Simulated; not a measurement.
Records of electronic-structure calculations.

Structural relaxation of amorphous SiO0.5 (66 atoms). The cell holds 66 atoms: 44 Si and 22 O. Its edges and angles: a = 10.484 Å, b = 10.484 Å, c = 10.484 Å, α = 90.0°, β = 90.0°, γ = 90.0°. 66 atoms (44 Si, 22 O) placed at random at 2.29 g/cm^3, melted at 5000 K for 10 ps at fixed volume with the Tersoff Si-O potential (Munetoh et al., Comput. Mater. Sci. 39, 334 (2007)). Quenched from 5000 K to 300 K at 20 K/ps and fixed volume, annealed at 1600 K for 50 ps, held 5 ps.; then relaxed. The calculation used Kohn-Sham DFT, PBE, PAW (set soft_2), plane waves (and 1 further level or step), with cutoff 420 eV, 1×1×1 k-mesh, Gaussian occupations, smearing width 0.05 eV in one of its runs. The energy change in the relaxation is -481.9 meV/atom. The r.m.s. displacement is 0.83 Å. The largest displacement is 2.837 Å. The free energy per atom is -613.0703 eV/atom, the pressure is 0.1496 GPa and the r.m.s. force component is 0.00767 eV/Å. The spacing of highest filled and lowest empty level is 0.6362 eV. The wall time of the 4 DFT runs is 4.9 min. It took 4 runs, 4.9 min in all on 4 threads of Arm Neoverse V2, shared host (the runs of this entry). Relaxation lowers the energy by 482 meV/atom and moves atoms by 0.83 Å r.m.s.; the r.m.s. force component goes from 1.7 to 0.0077 eV/Å, the pressure goes from 8.9 to 0.15 GPa. By the final cutoffs 14 of 113 bonded pairs parted and 18 joined. From the first step to the last the energy fell by 31.808 eV, and the largest move was 2.84 Å (Si6). One k-point samples the zone, so gaps and level spacings can miss the band edges. The highest filled and lowest empty levels differ by 0.636 eV (at Γ alone); a semilocal functional tends to put such gaps too low. In a disordered cell it changes from sample to sample, and tail or defect levels can set it. Only the Γ point is sampled, in a cell whose shortest periodic width is 10 Å.

[Hosts, paths, dates, database ids (printed as entryN), source tags and the programs' standing remarks are cut or masked in the printed files.]
